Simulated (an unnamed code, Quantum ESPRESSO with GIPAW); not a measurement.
# AlO(OH) (delta-AlOOH): from the crystal structure to its NMR spectrum

Aim: the magnetic shielding of every site in AlO(OH) (delta-AlOOH).

Main program and level: Quantum ESPRESSO with GIPAW 8.0dev (patched build); DFT, PBEsol, plane-wave PAW (pslibrary 1.0.0 recipes), scalar-relativistic, GIPAW; a patched development version of the program.

## Step 1: The starting structure

Symmetry: Pmn2_1, No. 31, orthorhombic system. Conventional cell: a = 2.832 Å, b = 4.224 Å, c = 4.712 Å, α = 90.00°, β = 90.00°, γ = 90.00°. Al has 6 O at 1.86 to 2.03 Å nearest. Nearest to O lie 1 H at 1.05 Å and 3 Al at 1.96 to 2.03 Å. Nearest to O lie 1 H at 1.50 Å and 3 Al at 1.86 to 1.88 Å. Nearest to H lie 1 O at 1.05 Å. Farther neighbours and most contacts between anions are not listed.

The cell is an entry of the Crystallography Open Database; it need not be the form that is stable at ambient conditions.

## Step 2: The SCF step

GIPAW is a response on top of the ground state, so the wavefunctions come first. Their errors pass straight into the induced current, hence the tight threshold. No empty states are asked for: the response is solved without them. The mesh has a spacing of 0.50 Å⁻¹ at most. The PAW files were made with ld1.x from the pslibrary 1.0.0 recipes, with GIPAW reconstruction switched on.

scf.in

```
&control
  calculation = 'scf'
  prefix = 'x'
  outdir = './tmp/'
  pseudo_dir = './'
/
&system
  ibrav = 0
  nat = 8
  ntyp = 3
  ecutwfc = 55
  ecutrho = 330
  nbnd = 16
/
&electrons
  conv_thr = 1.0d-10
  mixing_beta = 0.7
  electron_maxstep = 100
/
ATOMIC_SPECIES
  Al 26.982 Al.pbesol-n-kjpaw_psl.1.0.0-gipaw.UPF
  O 15.999 O.pbesol-n-kjpaw_psl.1.0.0-gipaw.UPF
  H 1.008 H.pbesol-kjpaw_psl.1.0.0-gipaw.UPF
CELL_PARAMETERS angstrom
  2.83203000 0.00000000 0.00000000
  0.00000000 4.22417000 0.00000000
  0.00000000 0.00000000 4.71247000
ATOMIC_POSITIONS crystal
  Al 0.50000000 0.27490000 0.50000000
  Al 0.00000000 0.72510000 0.00000000
  O 0.50000000 0.99920000 0.85300000
  O 0.00000000 0.00080000 0.35300000
  O 0.50000000 0.49870000 0.15600000
  O 0.00000000 0.50130000 0.65600000
  H 0.50000000 0.19980000 0.98340000
  H 0.00000000 0.80020000 0.48340000
K_POINTS automatic
  5 3 3 1 1 1
```

Run with:

```console
mpirun -np 4 pw.x -nk 4 -in scf.in > scf.out
```

The program printed:

```text
using ibrav=0 with symmetry is DISCOURAGED, use correct ibrav instead

     bravais-lattice index     =            0
     lattice parameter (alat)  =       5.3518  a.u.
     unit-cell volume          =     380.4385 (a.u.)^3
     number of atoms/cell      =            8
     number of atomic types    =            3
     number of electrons       =        32.00
     number of Kohn-Sham states=           16
     kinetic-energy cutoff     =      55.0000  Ry
     charge density cutoff     =     330.0000  Ry
     scf convergence threshold =      1.0E-10
     mixing beta               =       0.7000
     number of iterations used =            8  plain     mixing
     Exchange-correlation= SLA-PW-PSX-PSC
                           (   1   4  10   8   0   0   0)
[...]
Al                3.00    26.98200     Al( 1.00)
     O                 6.00    15.99900     O ( 1.00)
     H                 1.00     1.00800     H ( 1.00)

      4 Sym. Ops. (no inversion) found ( 2 have fractional translation)
[...]
number of k points=    12
[...]
Dense  grid:    38499 G-vectors     FFT dimensions: (  32,  48,  54)

     Smooth grid:    20927 G-vectors     FFT dimensions: (  30,  40,  48)

     Check: negative core charge=   -0.000003

     Initial potential from superposition of free atoms

     starting charge      31.9956, renormalised to      32.0000
     Starting wfcs are   26 randomized atomic wfcs

     Self-consistent Calculation

     iteration #  1     ecut=    55.00 Ry     beta= 0.70
     Davidson diagonalization with overlap
     ethr =  1.00E-02,  avg # of iterations =  1.7

     total energy              =    -243.88302430 Ry
     estimated scf accuracy    <       1.39799775 Ry

     iteration #  2     ecut=    55.00 Ry     beta= 0.70
     Davidson diagonalization with overlap
     ethr =  4.37E-03,  avg # of iterations =  5.3

     total energy              =    -244.69067189 Ry
     estimated scf accuracy    <       0.41689583 Ry

     iteration #  3     ecut=    55.00 Ry     beta= 0.70
     Davidson diagonalization with overlap
     ethr =  1.30E-03,  avg # of iterations =  3.2

     total energy              =    -244.68478655 Ry
     estimated scf accuracy    <       0.12759352 Ry

[...]
total energy              =    -244.78380197 Ry
[...]
iteration # 31     ecut=    55.00 Ry     beta= 0.70
     Davidson diagonalization with overlap
     ethr =  4.93E-12,  avg # of iterations =  1.9

     total energy              =    -244.78380197 Ry
     estimated scf accuracy    <          3.8E-09 Ry

     iteration # 32     ecut=    55.00 Ry     beta= 0.70
     Davidson diagonalization with overlap
     ethr =  4.93E-12,  avg # of iterations =  5.2

     End of self-consistent calculation
     [one-electron energies left out]

!    total energy              =    -244.78380197 Ry
     total all-electron energy =     -1572.588587 Ry
     estimated scf accuracy    <          3.0E-12 Ry

     The total energy is the sum of the following terms:
     one-electron contribution =     -25.49103975 Ry
     hartree contribution      =      35.44973591 Ry
     xc contribution           =     -36.82363832 Ry
     ewald contribution        =    -113.85733959 Ry
     one-center paw contrib.   =    -104.06152022 Ry

     convergence has been achieved in  32 iterations
[...]
JOB DONE.
```

It took 19 s on 4 MPI ranks of Arm Neoverse V2, shared host; peak memory 0.56 GiB; 76 s of CPU time.

It converged in 32 cycles to an estimated accuracy of 3e-12 Ry, on 12 irreducible k-points.

## Step 3: Magnetic response

The job finds the current that a weak uniform field induces (applied as a long wave, q_gipaw) and the field that this current makes at each nucleus. On atoms with p or d valence electrons much of the paramagnetic part arises close to the nucleus, where the PAW partial waves rebuild the true states. pawproj makes the reconstruction use the PAW data sets' own projectors.

nmr.in

```
&inputgipaw
  job = 'nmr'
  prefix = 'x'
  tmp_dir = './tmp/'
  restart_mode = 'from_scratch'
  verbosity = 'low'
  q_gipaw = 0.01
  spline_ps = .true.
  conv_threshold = 1.0d-11
  use_nmr_macroscopic_shape = .false.
  pawproj(1) = .true.
  pawproj(2) = .true.
  pawproj(3) = .true.
/
```

Run with:

```console
mpirun -np 4 gipaw.x -in nmr.in > nmr.out
```

The program printed:

```text
[banner, memory and clock lines left out]
[a note of our patched build left out]

     Parallelizing q-star over 1 images

     IMPORTANT: XC functional enforced from input :
     Exchange-correlation= PBESOL
                           (   1   4  10   8   0   0   0)
     Any further DFT definition will be discarded
     Please, verify this is what you really want

     Check: negative core charge=   -0.000003
[...]
projs nearly linearly dependent: l=0  n1,n2= 1, 2  s=  0.99970544
[...]
alpha_pv=     38.7543 eV

     spline_ps is .false., expect some extrapolation errors

     q-space interpolation up to    66.00 Rydberg

     GIPAW job: nmr
     NMR macroscopic correction: no
[...]
Computing the magnetic susceptibility     isolve=0    ethr=  0.1000E-10
     Starting from scratch
     k-point #    1 of    12      pool #  1    cpu time:       0.7
[...]
End of magnetic susceptibility calculation

     f-sum rule (1st term):
           -29.9603          0.0000          0.0000
             0.0000        -29.9983          0.0000
             0.0000          0.0000        -30.0049

     f-sum rule (2nd term):
            -0.6717          0.0000          0.0000
             0.0000         -0.6466          0.0000
             0.0000          0.0000         -0.6612

     f-sum rule (should be   -30.6714):
           -30.6320          0.0000          0.0000
             0.0000        -30.6449          0.0000
             0.0000          0.0000        -30.6661

[... susceptibilities left out ...]
     Contributions to the NMR chemical shifts: -------------------------------

     Macroscopic shape contribution in ppm:                    0.00
             0.0000          0.0000          0.0000
             0.0000          0.0000          0.0000
             0.0000          0.0000          0.0000

     Core contribution in ppm:

     Atom  1  Al  pos: (  0.500000  0.410032  0.831995)  core sigma:         765.91
     Atom  2  Al  pos: (  0.000000  1.081537  0.000000)  core sigma:         765.91
     Atom  3  O   pos: (  0.500000  1.490376  1.419384)  core sigma:         270.50
     Atom  4  O   pos: (  0.000000  0.001193  0.587389)  core sigma:         270.50
     Atom  5  O   pos: (  0.500000  0.743846  0.259582)  core sigma:         270.50
     Atom  6  O   pos: (  0.000000  0.747724  1.091578)  core sigma:         270.50
     Atom  7  H   pos: (  0.500000  0.298016  1.636368)  core sigma:           0.00
     Atom  8  H   pos: (  0.000000  1.193554  0.804373)  core sigma:           0.00

     Bare contribution in ppm:

     Atom  1  Al  pos: (  0.500000  0.410032  0.831995)  bare sigma:         -20.72
[...]
Atom  2  Al  pos: (  0.000000  1.081537  0.000000)  bare sigma:         -20.72
[...]
Atom  3  O   pos: (  0.500000  1.490376  1.419384)  bare sigma:          47.15
[...]
Atom  4  O   pos: (  0.000000  0.001193  0.587389)  bare sigma:          47.15
[...]
Atom  5  O   pos: (  0.500000  0.743846  0.259582)  bare sigma:          44.80
[...]
Atom  6  O   pos: (  0.000000  0.747724  1.091578)  bare sigma:          44.80
[...]
Atom  7  H   pos: (  0.500000  0.298016  1.636368)  bare sigma:           6.21
[...]
Atom  8  H   pos: (  0.000000  1.193554  0.804373)  bare sigma:           6.21
[...]
Diamagnetic contribution in ppm:

     Atom  1  Al  pos: (  0.500000  0.410032  0.831995)  dia sigma:           2.17
[...]
Atom  2  Al  pos: (  0.000000  1.081537  0.000000)  dia sigma:           2.17
[...]
Atom  3  O   pos: (  0.500000  1.490376  1.419384)  dia sigma:          18.11
[...]
Atom  4  O   pos: (  0.000000  0.001193  0.587389)  dia sigma:          18.11
[...]
Atom  5  O   pos: (  0.500000  0.743846  0.259582)  dia sigma:          18.15
[...]
Atom  6  O   pos: (  0.000000  0.747724  1.091578)  dia sigma:          18.15
[...]
Atom  7  H   pos: (  0.500000  0.298016  1.636368)  dia sigma:           0.85
[...]
Atom  8  H   pos: (  0.000000  1.193554  0.804373)  dia sigma:           0.85
[...]
Paramagnetic contribution in ppm:

     Atom  1  Al  pos: (  0.500000  0.410032  0.831995)  para sigma:        -215.18
[...]
Atom  2  Al  pos: (  0.000000  1.081537  0.000000)  para sigma:        -215.18
[...]
Atom  3  O   pos: (  0.500000  1.490376  1.419384)  para sigma:          43.03
[...]
Atom  4  O   pos: (  0.000000  0.001193  0.587389)  para sigma:          43.03
[...]
Atom  5  O   pos: (  0.500000  0.743846  0.259582)  para sigma:          38.39
[...]
Atom  6  O   pos: (  0.000000  0.747724  1.091578)  para sigma:          38.39
[...]
Atom  7  H   pos: (  0.500000  0.298016  1.636368)  para sigma:           0.00
[...]
Atom  8  H   pos: (  0.000000  1.193554  0.804373)  para sigma:           0.00
[...]
Paramagnetic US occ-occ contribution in ppm:

     Atom  1  Al  pos: (  0.500000  0.410032  0.831995)  para_oo sigma:          -0.86
[...]
Atom  2  Al  pos: (  0.000000  1.081537  0.000000)  para_oo sigma:          -0.86
[...]
Atom  3  O   pos: (  0.500000  1.490376  1.419384)  para_oo sigma:          -0.56
[...]
Atom  4  O   pos: (  0.000000  0.001193  0.587389)  para_oo sigma:          -0.56
[...]
Atom  5  O   pos: (  0.500000  0.743846  0.259582)  para_oo sigma:          -0.80
[...]
Atom  6  O   pos: (  0.000000  0.747724  1.091578)  para_oo sigma:          -0.80
[...]
Atom  7  H   pos: (  0.500000  0.298016  1.636368)  para_oo sigma:           0.00
[...]
Atom  8  H   pos: (  0.000000  1.193554  0.804373)  para_oo sigma:           0.00
[...]
Paramagnetic US L_R Q_R contribution in ppm:

     Atom  1  Al  pos: (  0.500000  0.410032  0.831995)  para_lq sigma:           0.06
[...]
Atom  2  Al  pos: (  0.000000  1.081537  0.000000)  para_lq sigma:           0.06
[...]
Atom  3  O   pos: (  0.500000  1.490376  1.419384)  para_lq sigma:        -201.95
[...]
Atom  4  O   pos: (  0.000000  0.001193  0.587389)  para_lq sigma:        -201.95
[...]
Atom  5  O   pos: (  0.500000  0.743846  0.259582)  para_lq sigma:        -203.77
[...]
Atom  6  O   pos: (  0.000000  0.747724  1.091578)  para_lq sigma:        -203.77
[...]
Atom  7  H   pos: (  0.500000  0.298016  1.636368)  para_lq sigma:           0.00
[...]
Atom  8  H   pos: (  0.000000  1.193554  0.804373)  para_lq sigma:           0.00
[...]
Total NMR chemical shifts in ppm: ---------------------------------------
     (adopting the Simpson convention for anisotropy and asymmetry)-----------

     Atom  1  Al  pos: (  0.500000  0.410032  0.831995)  Total sigma:         531.38
           537.9914          0.0000          0.0000
             0.0000        524.4492         -1.4144
            -0.0000          1.9396        531.6920

     Al      1    anisotropy:    -10.41    eta:    0.9066
[...]
Atom  2  Al  pos: (  0.000000  1.081537  0.000000)  Total sigma:         531.38
[... its tensor is left out ...]
     Atom  3  O   pos: (  0.500000  1.490376  1.419384)  Total sigma:         176.27
           175.8980         -0.0000          0.0000
             0.0000        179.5158         -1.5694
             0.0000          0.3503        173.4102

     O       3    anisotropy:      4.95    eta:    0.7718
[...]
Atom  4  O   pos: (  0.000000  0.001193  0.587389)  Total sigma:         176.27
[... its tensor is left out ...]
     Atom  5  O   pos: (  0.500000  0.743846  0.259582)  Total sigma:         167.27
           162.0137          0.0000          0.0000
             0.0000        173.6223          7.7382
             0.0000          4.3599        166.1762

     O       5    anisotropy:     14.60    eta:    0.0804
[...]
Atom  6  O   pos: (  0.000000  0.747724  1.091578)  Total sigma:         167.27
[... its tensor is left out ...]
     Atom  7  H   pos: (  0.500000  0.298016  1.636368)  Total sigma:           7.06
            -4.6354          0.0000         -0.0000
            -0.0000         18.7954         14.8749
            -0.0000         15.0803          7.0109

     H       7    anisotropy:     32.91    eta:    0.0658
[...]
Atom  8  H   pos: (  0.000000  1.193554  0.804373)  Total sigma:           7.06
[... its tensor is left out ...]
```

It took 66 s on 4 MPI ranks; peak memory 0.31 GiB.

The f-sum rule is met to 0.039 of 30.7 (0.1 %). Converged shieldings require that this miss be small, but a small miss does not prove them.

From the symmetric part of each tensor, with principal values σ11 ≤ σ22 ≤ σ33: σ_iso is their mean, the span is σ33 − σ11 and the skew 3(σ_iso − σ22)/span. (gipaw.x prints an anisotropy in another convention.)

```
site  atom no.  atoms in cell  σ_iso (ppm)  span (ppm)   skew
  Al         1              2        531.4        13.6  -0.07
O(1)         3              2        176.3         6.2   0.18
O(2)         5              2        167.3        15.0   0.90
   H         7              2         7.06       33.63   0.91
```

The macroscopic shape term is switched off. For a spherical sample the valence susceptibility of this run would add about 10 ppm to every site, a rough estimate, since the susceptibility converges slowly and lacks part of the PAW terms. Differences within the crystal don't depend on it, but shieldings of different compounds can't be compared to better than a few ppm without it.

In this run the largest span is that of H (site symmetry m), with principal values -4.64, -3.19 and 29.00 ppm. On H the most shielded direction lies along its short bond to O.

27Al and 17O also have a quadrupolar coupling here. It is not given: on PAW files the efg job of this gipaw.x leaves out the augmentation charge of neighbouring atoms and can miss by tens of per cent.

(Part 1 of 2 ends here.)

[Banner, clock, file and message-heading lines were taken out of the pw.x and gipaw.x logs.]

[Logs are printed without paths, hosts, clocks, repeated set-up lines and the standing remarks that a program may print on its own settings, such as how far it seeks lower states.]

[Hosts, paths, dates, database ids (printed as entryN), source tags and the programs' standing remarks are cut or masked in the printed files.]

[Where no reference line passes its bar on scatter, no shift is given, so a measured shift of this compound may stand uncompared.]
